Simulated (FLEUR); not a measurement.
## EuS: which magnetic order is lowest

Does EuS prefer parallel or opposed moments?

Program: FLEUR MaX-R8.1. Level of theory: PW91 with U = 4.8 eV on Eu f; all-electron FLAPW, Dirac cores, scalar-relativistic bands. Results are calculated unless marked as measured.

Report form: the programs' logs are mostly left out.

The database entry behind the starting cell differs from later determinations by our own check (0.1 to 0.3 % short, probably kX units), so it need not match the best structure at ambient conditions.

## (1) The structure

It takes space group Fm-3m (No. 225, cubic). The conventional cell has a = 5.957 Å, b = 5.957 Å, c = 5.957 Å, α = 90.00°, β = 90.00°, γ = 90.00°. Eu has 6 S at 2.98 Å nearest. S has 6 Eu at 2.98 Å nearest. Farther neighbours and most contacts between anions are not listed.

As a file:

```xyz
2
Lattice="0.0000 2.9785 2.9785 2.9785 0.0000 2.9785 2.9785 2.9785 0.0000" Properties=species:S:1:pos:R:3 pbc="T T T"
Eu    0.0000    0.0000    0.0000
S     2.9785    2.9785    2.9785
```

## (2) Run 1 (ferro +)

The parallel start comes first: it shows whether parallel moments hold. The U counters the self-interaction that shrinks the moments of a localised shell.

The file n_mmp_mat seeds the f occupations with whole cubic orbitals by Hund's first rule, so that the U acts from the first pass. inpgen writes inp.xml from crystal.txt; cutoffs, mixing, functional, smearing and local orbitals are then set in the file. The k list default-1 (kpts.xml, not shown) is a Γ-centred 6×6×6 mesh; where the ranks do not divide the number of points, some are split in two of half the weight.

inp.xml

```
<?xml version="1.0" encoding="UTF-8" standalone="no"?>
<fleurInput fleurInputVersion="0.39">
   <comment>
      EuS
   </comment>
   <calculationSetup>
      <cutoffs Kmax="3.6" Gmax="10.8" GmaxXC="10.8" numbands="0"/>
      <scfLoop itmax="130" minDistance="0.0001" maxIterBroyd="15" imix="Anderson" alpha="0.05" precondParam="0.0" spinf="2.0" sdNocoIR="T"/>
      <coreElectrons ctail="T" frcor="F" kcrel="0" coretail_lmax="0"/>
      <xcFunctional name="pw91" relativisticCorrections="F"/>
      <magnetism jspins="2"/>
      <soc l_soc="F" theta="0.0" phi="0.0" spav="F"/>
      <expertModes spex="0" secvar="F"/>
      <geometryOptimization l_f="F" forcealpha="1.0" forcemix="BFGS" epsdisp="0.00001" epsforce="0.00001"/>
      <ldaU l_linMix="F" mixParam="0.05" spinf="1.0"/>
   </calculationSetup>
   <cell>
      <bzIntegration valenceElectrons="23.0" mode="hist" fermiSmearingEnergy="0.00110248">
         <kPointListSelection listName="default-1"/>
         <xi:include xmlns:xi="http://www.w3.org/2001/XInclude" href="kpts.xml"> </xi:include>
      </bzIntegration>
      <xi:include xmlns:xi="http://www.w3.org/2001/XInclude" href="sym.xml"> </xi:include>
      <bulkLattice scale="1.0">
         <bravaisMatrix>
            <row-1>    0.0000000000000000     5.6285492621210995     5.6285492621210995</row-1>
            <row-2>    5.6285492621210995     0.0000000000000000     5.6285492621210995</row-2>
            <row-3>    5.6285492621210995     5.6285492621210995     0.0000000000000000</row-3>
         </bravaisMatrix>
      </bulkLattice>
   </cell>
   <atomSpecies>
      <species name="Europium (7.000" element="Eu" atomicNumber="63">
         <mtSphere radius="2.8" gridPoints="925" logIncrement="0.014"/>
         <atomicCutoffs lmax="10" lnonsphr="8"/>
         <electronConfig flipSpins="F">
            <coreConfig>(1s1/2) (2s1/2) (2p1/2) (2p3/2) (3s1/2) (3p1/2) (3p3/2) (4s1/2) (3d3/2) (3d5/2) (4p1/2) (4p3/2) (4d3/2) (4d5/2)</coreConfig>
            <valenceConfig>(5s1/2) (5p1/2) (5p3/2) (6s1/2) (4f5/2) (4f7/2)</valenceConfig>
            <stateOccupation state="(4f5/2)" spinUp="3.0" spinDown="0.0"/>
            <stateOccupation state="(4f7/2)" spinUp="4.0" spinDown="0.0"/>
         </electronConfig>
         <energyParameters s="6" p="6" d="5" f="4"/>
         <ldaU l="3" U="4.8" J="0.0" l_amf="F"/>
         <lo type="SCLO" l="0" n="5" eDeriv="0"/>
         <lo type="SCLO" l="1" n="5" eDeriv="0"/>
      </species>
      <species name="Sulfur (S)" element="S" atomicNumber="16">
         <mtSphere radius="2.17" gridPoints="717" logIncrement="0.016"/>
         <atomicCutoffs lmax="8" lnonsphr="6"/>
         <electronConfig flipSpins="F">
            <coreConfig>(1s1/2) (2s1/2) (2p1/2) (2p3/2)</coreConfig>
            <valenceConfig>(3s1/2) (3p1/2) (3p3/2)</valenceConfig>
            <stateOccupation state="(3p1/2)" spinUp="0.666667" spinDown="0.666667"/>
            <stateOccupation state="(3p3/2)" spinUp="1.333333" spinDown="1.333333"/>
         </electronConfig>
         <energyParameters s="3" p="3" d="3" f="4"/>
      </species>
   </atomSpecies>
   <atomGroups>
      <atomGroup species="Europium (7.000">
         <relPos label="                   1">.0000000000 .0000000000 .0000000000</relPos>
         <force calculate="T" relaxXYZ="TTT"/>
      </atomGroup>
      <atomGroup species="Sulfur (S)">
         <relPos label="                   2">1.000/2.000 1.000/2.000 1.000/2.000</relPos>
         <force calculate="T" relaxXYZ="TTT"/>
      </atomGroup>
   </atomGroups>
   <output dos="F" band="F" slice="F">
      <bandDOS minEnergy="-.5*Htr" maxEnergy="0.5*Htr" sigma="0.015" storeEVData="T"/>
      <plotting iplot="0" polar="F">
         <plot TwoD="T" vec1="  1.0  0.0  0.0" vec2="  0.0  1.0  0.0" vec3="  0.0  0.0  1.0" zero="  0.0  0.0  0.0" file="plot"/>
      </plotting>
      <moessbauerParams electricFieldGradient="F" isomerShift="F" coreHyperfine="F" valenceHyperfine="F"/>
   </output>
</fleurInput>
```

crystal.txt

```
EuS
&input film=F cartesian=F /
0.00000000000  2.97850000000  2.97850000000
2.97850000000  0.00000000000  2.97850000000
2.97850000000  2.97850000000  0.00000000000
1.8897261246
1.0 1.0 1.0

2
63 0.00000000000  0.00000000000  0.00000000000 : 7.000
16 0.50000000000  0.50000000000  0.50000000000

&kpt div1=6 div2=6 div3=6 gamma=T /
```

Launch:

```console
$ OMP_NUM_THREADS=1 inpgen -f crystal.txt > inpgen.log  # inp.xml is then edited as shown
$ OMP_NUM_THREADS=1 mpirun -n 4 fleur_MPI > fleur.log
```

Elapsed: 11 s, on 4 MPI ranks of Arm Neoverse V1, shared host; peak memory 0.23 GiB; 45 s of CPU time.

Read from the output:

| Quantity | Value |
| --- | --- |
| free energy | -306217.1710 eV |
| program's band gap on this mesh (in a metal only a level spacing) | 0.3734 eV |
| magnetization | 7 μB |
| final state | ferromagnetic, with opposed induced moments |
| largest moment | 6.931 μB |

After 15 cycles the largest moment stands at 6.93 μB.

## (3) Run 2 (antiferro q=(0,1/2,1/2) +-)

Another pattern of signs weighs the neighbour shells otherwise.

This order needs a doubled cell of 4 atoms. The mesh is halved along the doubled vector, so that both cells sample the same points. The k list default-1 (kpts.xml, not shown) is a Γ-centred 6×3×6 mesh.

inp.xml, as its differences from that of step 2:

```diff
@@ -17,3 +17,3 @@
    <cell>
-      <bzIntegration valenceElectrons="23.0" mode="hist" fermiSmearingEnergy="0.00110248">
+      <bzIntegration valenceElectrons="46.0" mode="hist" fermiSmearingEnergy="0.00110248">
          <kPointListSelection listName="default-1"/>
@@ -25,4 +25,4 @@
             <row-1>    0.0000000000000000     5.6285492621210995     5.6285492621210995</row-1>
-            <row-2>    5.6285492621210995     0.0000000000000000     5.6285492621210995</row-2>
-            <row-3>    5.6285492621210995     5.6285492621210995     0.0000000000000000</row-3>
+            <row-2>   11.2570985242421990     0.0000000000000000    11.2570985242421990</row-2>
+            <row-3>   11.2570985242421990     5.6285492621210995     5.6285492621210995</row-3>
          </bravaisMatrix>
@@ -39,2 +39,16 @@
             <stateOccupation state="(4f7/2)" spinUp="4.0" spinDown="0.0"/>
+         </electronConfig>
+         <energyParameters s="6" p="6" d="5" f="4"/>
+         <ldaU l="3" U="4.8" J="0.0" l_amf="F"/>
+         <lo type="SCLO" l="0" n="5" eDeriv="0"/>
+         <lo type="SCLO" l="1" n="5" eDeriv="0"/>
+      </species>
+      <species name="Europium (-7.000" element="Eu" atomicNumber="63">
+         <mtSphere radius="2.8" gridPoints="925" logIncrement="0.014"/>
+         <atomicCutoffs lmax="10" lnonsphr="8"/>
+         <electronConfig flipSpins="F">
+            <coreConfig>(1s1/2) (2s1/2) (2p1/2) (2p3/2) (3s1/2) (3p1/2) (3p3/2) (4s1/2) (3d3/2) (3d5/2) (4p1/2) (4p3/2) (4d3/2) (4d5/2)</coreConfig>
+            <valenceConfig>(5s1/2) (5p1/2) (5p3/2) (6s1/2) (4f5/2) (4f7/2)</valenceConfig>
+            <stateOccupation state="(4f5/2)" spinUp="0.0" spinDown="3.0"/>
+            <stateOccupation state="(4f7/2)" spinUp="0.0" spinDown="4.0"/>
          </electronConfig>
@@ -62,4 +76,12 @@
       </atomGroup>
+      <atomGroup species="Europium (-7.000">
+         <relPos label="                   2">.0000000000 1.000/2.000 .0000000000</relPos>
+         <force calculate="T" relaxXYZ="TTT"/>
+      </atomGroup>
       <atomGroup species="Sulfur (S)">
-         <relPos label="                   2">1.000/2.000 1.000/2.000 1.000/2.000</relPos>
+         <relPos label="                   3">1.000/2.000 .0000000000 1.000/2.000</relPos>
+         <force calculate="T" relaxXYZ="TTT"/>
+      </atomGroup>
+      <atomGroup species="Sulfur (S)">
+         <relPos label="                   4">1.000/2.000 1.000/2.000 1.000/2.000</relPos>
          <force calculate="T" relaxXYZ="TTT"/>
```

crystal.txt

```
EuS
&input film=F cartesian=F /
0.00000000000  2.97850000000  2.97850000000
5.95700000000  0.00000000000  5.95700000000
5.95700000000  2.97850000000  2.97850000000
1.8897261246
1.0 1.0 1.0

4
63 0.00000000000  0.00000000000  0.00000000000 : 7.000
63 0.00000000000  0.50000000000  0.00000000000 : -7.000
16 0.50000000000  0.00000000000  0.50000000000
16 0.50000000000  0.50000000000  0.50000000000

&kpt div1=6 div2=3 div3=6 gamma=T /
```

The job ended after 65 s (4 MPI ranks; peak memory 0.46 GiB; 4.3 min of CPU time).

Spin moment in the muffin-tin sphere by atom:

```tsv
atom	spin moment in the muffin-tin sphere (μB)
Eu1	6.92
Eu2	-6.92
S3	0.02
S4	-0.02
```

This step gave:

```
free energy                                                       : -612434.3274 eV
program's band gap on this mesh (in a metal only a level spacing) : 0.7345 eV
magnetization                                                     : 0 μB
final state                                                       : antiferromagnetic
```

It lies 7.31 meV a seeded atom over the first start, and its largest moment is 6.92 μB against 6.93 μB.

## (4) Run 3 (antiferro q=(0,0,1/2) +-)

This order needs a doubled cell of 4 atoms. The mesh is halved along the doubled vector, so that both cells sample the same points. The k list default-1 (kpts.xml, not shown) is a Γ-centred 6×6×3 mesh.

inp.xml, as its differences from that of step 3:

```diff
@@ -25,4 +25,4 @@
             <row-1>    0.0000000000000000     5.6285492621210995     5.6285492621210995</row-1>
-            <row-2>   11.2570985242421990     0.0000000000000000    11.2570985242421990</row-2>
-            <row-3>   11.2570985242421990     5.6285492621210995     5.6285492621210995</row-3>
+            <row-2>    5.6285492621210995     0.0000000000000000     5.6285492621210995</row-2>
+            <row-3>   11.2570985242421990    11.2570985242421990     0.0000000000000000</row-3>
          </bravaisMatrix>
@@ -77,3 +77,3 @@
       <atomGroup species="Europium (-7.000">
-         <relPos label="                   2">.0000000000 1.000/2.000 .0000000000</relPos>
+         <relPos label="                   2">.0000000000 .0000000000 1.000/2.000</relPos>
          <force calculate="T" relaxXYZ="TTT"/>
@@ -81,7 +81,4 @@
       <atomGroup species="Sulfur (S)">
-         <relPos label="                   3">1.000/2.000 .0000000000 1.000/2.000</relPos>
-         <force calculate="T" relaxXYZ="TTT"/>
-      </atomGroup>
-      <atomGroup species="Sulfur (S)">
-         <relPos label="                   4">1.000/2.000 1.000/2.000 1.000/2.000</relPos>
+         <relPos label="                   3">1.000/2.000 1.000/2.000 1.000/4.000</relPos>
+         <relPos label="                   4">1.000/2.000 1.000/2.000 -1.000/4.000</relPos>
          <force calculate="T" relaxXYZ="TTT"/>
```

crystal.txt

```
EuS
&input film=F cartesian=F /
0.00000000000  2.97850000000  2.97850000000
2.97850000000  0.00000000000  2.97850000000
5.95700000000  5.95700000000  0.00000000000
1.8897261246
1.0 1.0 1.0

4
63 0.00000000000  0.00000000000  0.00000000000 : 7.000
63 0.00000000000  0.00000000000  0.50000000000 : -7.000
16 0.50000000000  0.50000000000  0.25000000000
16 0.50000000000  0.50000000000  0.75000000000

&kpt div1=6 div2=6 div3=3 gamma=T /
```

Elapsed: 58 s, on 4 MPI ranks; peak memory 0.43 GiB.

Spin moment in the muffin-tin sphere by atom:

```tsv
atom	spin moment in the muffin-tin sphere (μB)
Eu1	6.93
Eu2	-6.93
S3	0.00
S4	0.00
```

Read from the output:

```
free energy                                                       : -612434.3335 eV
program's band gap on this mesh (in a metal only a level spacing) : 0.8375 eV
magnetization                                                     : 0 μB
final state                                                       : antiferromagnetic
```

It lies 4.25 meV a seeded atom over the first start, and its largest moment is 6.93 μB against 6.93 μB.

## (5) Start 4: no spin polarisation

A spinless run shows what the cell costs with no moments; under a U that can hold a penalty on part-filled orbitals beside the lost exchange.

The k list default-1 (kpts.xml, not shown) is a Γ-centred 6×6×6 mesh.

inp.xml

```
<?xml version="1.0" encoding="UTF-8" standalone="no"?>
<fleurInput fleurInputVersion="0.39">
   <comment>
      EuS
   </comment>
   <calculationSetup>
      <cutoffs Kmax="3.6" Gmax="10.8" GmaxXC="10.8" numbands="0"/>
      <scfLoop itmax="130" minDistance="0.0001" maxIterBroyd="15" imix="Anderson" alpha="0.05" precondParam="0.0" spinf="2.0" sdNocoIR="T"/>
      <coreElectrons ctail="T" frcor="F" kcrel="0" coretail_lmax="0"/>
      <xcFunctional name="pw91" relativisticCorrections="F"/>
      <magnetism jspins="1"/>
      <soc l_soc="F" theta="0.0" phi="0.0" spav="F"/>
      <expertModes spex="0" secvar="F"/>
      <geometryOptimization l_f="F" forcealpha="1.0" forcemix="BFGS" epsdisp="0.00001" epsforce="0.00001"/>
      <ldaU l_linMix="F" mixParam="0.05" spinf="1.0"/>
   </calculationSetup>
   <cell>
      <bzIntegration valenceElectrons="23.0" mode="hist" fermiSmearingEnergy="0.00110248">
         <kPointListSelection listName="default-1"/>
         <xi:include xmlns:xi="http://www.w3.org/2001/XInclude" href="kpts.xml"> </xi:include>
      </bzIntegration>
      <xi:include xmlns:xi="http://www.w3.org/2001/XInclude" href="sym.xml"> </xi:include>
      <bulkLattice scale="1.0">
         <bravaisMatrix>
            <row-1>    0.0000000000000000     5.6285492621210995     5.6285492621210995</row-1>
            <row-2>    5.6285492621210995     0.0000000000000000     5.6285492621210995</row-2>
            <row-3>    5.6285492621210995     5.6285492621210995     0.0000000000000000</row-3>
         </bravaisMatrix>
      </bulkLattice>
   </cell>
   <atomSpecies>
      <species name="Europium (Eu)" element="Eu" atomicNumber="63">
         <mtSphere radius="2.8" gridPoints="925" logIncrement="0.014"/>
         <atomicCutoffs lmax="10" lnonsphr="8"/>
         <electronConfig flipSpins="F">
            <coreConfig>(1s1/2) (2s1/2) (2p1/2) (2p3/2) (3s1/2) (3p1/2) (3p3/2) (4s1/2) (3d3/2) (3d5/2) (4p1/2) (4p3/2) (4d3/2) (4d5/2)</coreConfig>
            <valenceConfig>(5s1/2) (5p1/2) (5p3/2) (6s1/2) (4f5/2) (4f7/2)</valenceConfig>
            <stateOccupation state="(4f5/2)" spinUp="1.500000" spinDown="1.500000"/>
            <stateOccupation state="(4f7/2)" spinUp="2.000000" spinDown="2.000000"/>
         </electronConfig>
         <energyParameters s="6" p="6" d="5" f="4"/>
         <ldaU l="3" U="4.8" J="0.0" l_amf="F"/>
         <lo type="SCLO" l="0" n="5" eDeriv="0"/>
         <lo type="SCLO" l="1" n="5" eDeriv="0"/>
      </species>
      <species name="Sulfur (S)" element="S" atomicNumber="16">
         <mtSphere radius="2.17" gridPoints="717" logIncrement="0.016"/>
         <atomicCutoffs lmax="8" lnonsphr="6"/>
         <electronConfig flipSpins="F">
            <coreConfig>(1s1/2) (2s1/2) (2p1/2) (2p3/2)</coreConfig>
            <valenceConfig>(3s1/2) (3p1/2) (3p3/2)</valenceConfig>
            <stateOccupation state="(3p1/2)" spinUp="0.666667" spinDown="0.666667"/>
            <stateOccupation state="(3p3/2)" spinUp="1.333333" spinDown="1.333333"/>
         </electronConfig>
         <energyParameters s="3" p="3" d="3" f="4"/>
      </species>
   </atomSpecies>
   <atomGroups>
      <atomGroup species="Europium (Eu)">
         <relPos label="                   1">.0000000000 .0000000000 .0000000000</relPos>
         <force calculate="T" relaxXYZ="TTT"/>
      </atomGroup>
      <atomGroup species="Sulfur (S)">
         <relPos label="                   2">1.000/2.000 1.000/2.000 1.000/2.000</relPos>
         <force calculate="T" relaxXYZ="TTT"/>
      </atomGroup>
   </atomGroups>
   <output dos="F" band="F" slice="F">
      <bandDOS minEnergy="-.5*Htr" maxEnergy="0.5*Htr" sigma="0.015" storeEVData="T"/>
      <plotting iplot="0" polar="F">
         <plot TwoD="T" vec1="  1.0  0.0  0.0" vec2="  0.0  1.0  0.0" vec3="  0.0  0.0  1.0" zero="  0.0  0.0  0.0" file="plot"/>
      </plotting>
      <moessbauerParams electricFieldGradient="F" isomerShift="F" coreHyperfine="F" valenceHyperfine="F"/>
   </output>
</fleurInput>
```

crystal.txt

```
EuS
&input film=F cartesian=F /
0.00000000000  2.97850000000  2.97850000000
2.97850000000  0.00000000000  2.97850000000
2.97850000000  2.97850000000  0.00000000000
1.8897261246
1.0 1.0 1.0

2
63 0.00000000000  0.00000000000  0.00000000000
16 0.50000000000  0.50000000000  0.50000000000

&kpt div1=6 div2=6 div3=6 gamma=T /
```

Elapsed: 22 s, on 4 MPI ranks; peak memory 0.21 GiB.

This step gave:

```yaml
free_energy: -306209.0622 eV
program_s_band_gap_on_this_mesh_in_a_metal_only_a_level_spacing: 0.01645 eV
final_state: non-magnetic (no spin polarisation)
```

It lies 8109 meV a seeded atom over the first start.

## (6) Ranking

Free energies are divided by the number of seeded atoms, so that cells of unlike size compare. Wavevectors q in the names are fractions of the primitive cell's reciprocal vectors.

Orders:

```tsv
start	final state	typed order kept	energy over the lowest (meV a seeded atom)	largest sphere moment (μB)	net moment (μB a primitive cell)	mesh matched	CPU time (s)
ferro +	ferromagnetic, with opposed induced moments	yes	0	6.931	7	yes	44.97
antiferro q=(0,1/2,1/2) +-	antiferromagnetic	yes	7.312	6.924	0	yes	259.1
antiferro q=(0,0,1/2) +-	antiferromagnetic	yes	4.253	6.934	0	yes	229.9
no spin polarisation	non-magnetic	-	8109	0	0	yes	86.05
```

## (7) Spin–orbit coupling, moments along [001]

Spin–orbit coupling ties the spins to the lattice and lets orbital moments form.

A new self-consistent run of the start ferro +, with the moments along z. Here n_mmp_mat seeds f states of whole m by Hund's three rules.

inp.xml, as its differences from that of step 2:

```diff
@@ -6,3 +6,3 @@
    <calculationSetup>
-      <cutoffs Kmax="3.6" Gmax="10.8" GmaxXC="10.8" numbands="0"/>
+      <cutoffs Kmax="3.6" Gmax="10.8" GmaxXC="10.8" numbands="63"/>
       <scfLoop itmax="130" minDistance="0.0001" maxIterBroyd="15" imix="Anderson" alpha="0.05" precondParam="0.0" spinf="2.0" sdNocoIR="T"/>
@@ -11,3 +11,3 @@
       <magnetism jspins="2"/>
-      <soc l_soc="F" theta="0.0" phi="0.0" spav="F"/>
+      <soc l_soc="T" theta="0.0" phi="0.0" spav="F"/>
       <expertModes spex="0" secvar="F"/>
```

crystal.txt, as its differences from that of step 2:

```diff
@@ -12,2 +12,3 @@
 
+&soc 0.0000000 0.0000000 /
 &kpt div1=6 div2=6 div3=6 gamma=T /
```

Wall time 37 s (4 MPI ranks); peak memory 0.3 GiB; 2.4 min of CPU time.

Read from the output:

| Item | Value |
| --- | --- |
| free energy | -306217.4627 eV |
| program's band gap on this mesh (in a metal only a level spacing) | 0.2455 eV |
| magnetization | 6.991 μB |
| final state | ferromagnetic, with opposed induced moments |
| largest moment | 6.923 μB |
| orbital moment along the spin | -0.01587 μB |

Orbital moment in the sphere, along the spin axis by atom:

```tsv
atom	orbital moment in the sphere, along the spin axis (μB)
Eu1	-0.0159
S2	-0.0004
```

## (8) Outcome

```
lowest state found                                                          : ferromagnetic (typed ferro +)
largest site spin moment                                                    : 6.93 μB
next finished state                                                         : antiferromagnetic, 4.25 meV a seeded atom higher
spinless run over the lowest (under a U no clean measure of the moments)    : 8109 meV a seeded atom
orbital moment on the atom of largest spin, along its spin (spin–orbit run) : -0.0159 μB
spin plus orbital moment                                                    : Eu 6.91 μB
```

**Reading.** The lowest state found is ferromagnetic, reached from the start ferro +, with moments up to 6.93 μB. The next finished state costs 4.3 meV a seeded atom. Under a U a spinless run can be left with part-filled orbitals, which the U penalises, or fall into a low-spin state, so its energy is no clean measure of what the moments gain. The shell is near half filling, where Hund's rules give no orbital moment. This is the lowest of 4 finished starts, no proof of the ground state. The f shell is half filled, so the spin-only picture is fair.

[Logs and program files are shortened in this print: banners, set-up blocks, solver, clock and traceback lines can be left out without a mark of their own.]

[Logs are printed without paths, hosts, clocks, repeated set-up lines and the standing remarks that a program may print on its own settings, such as how far it seeks lower states.]

[Hosts, paths, dates, database ids (printed as entryN), source tags and the programs' standing remarks are cut or masked in the printed files.]

[Where a cell is said to come from a database of computed structures, the database is the Materials Project.]
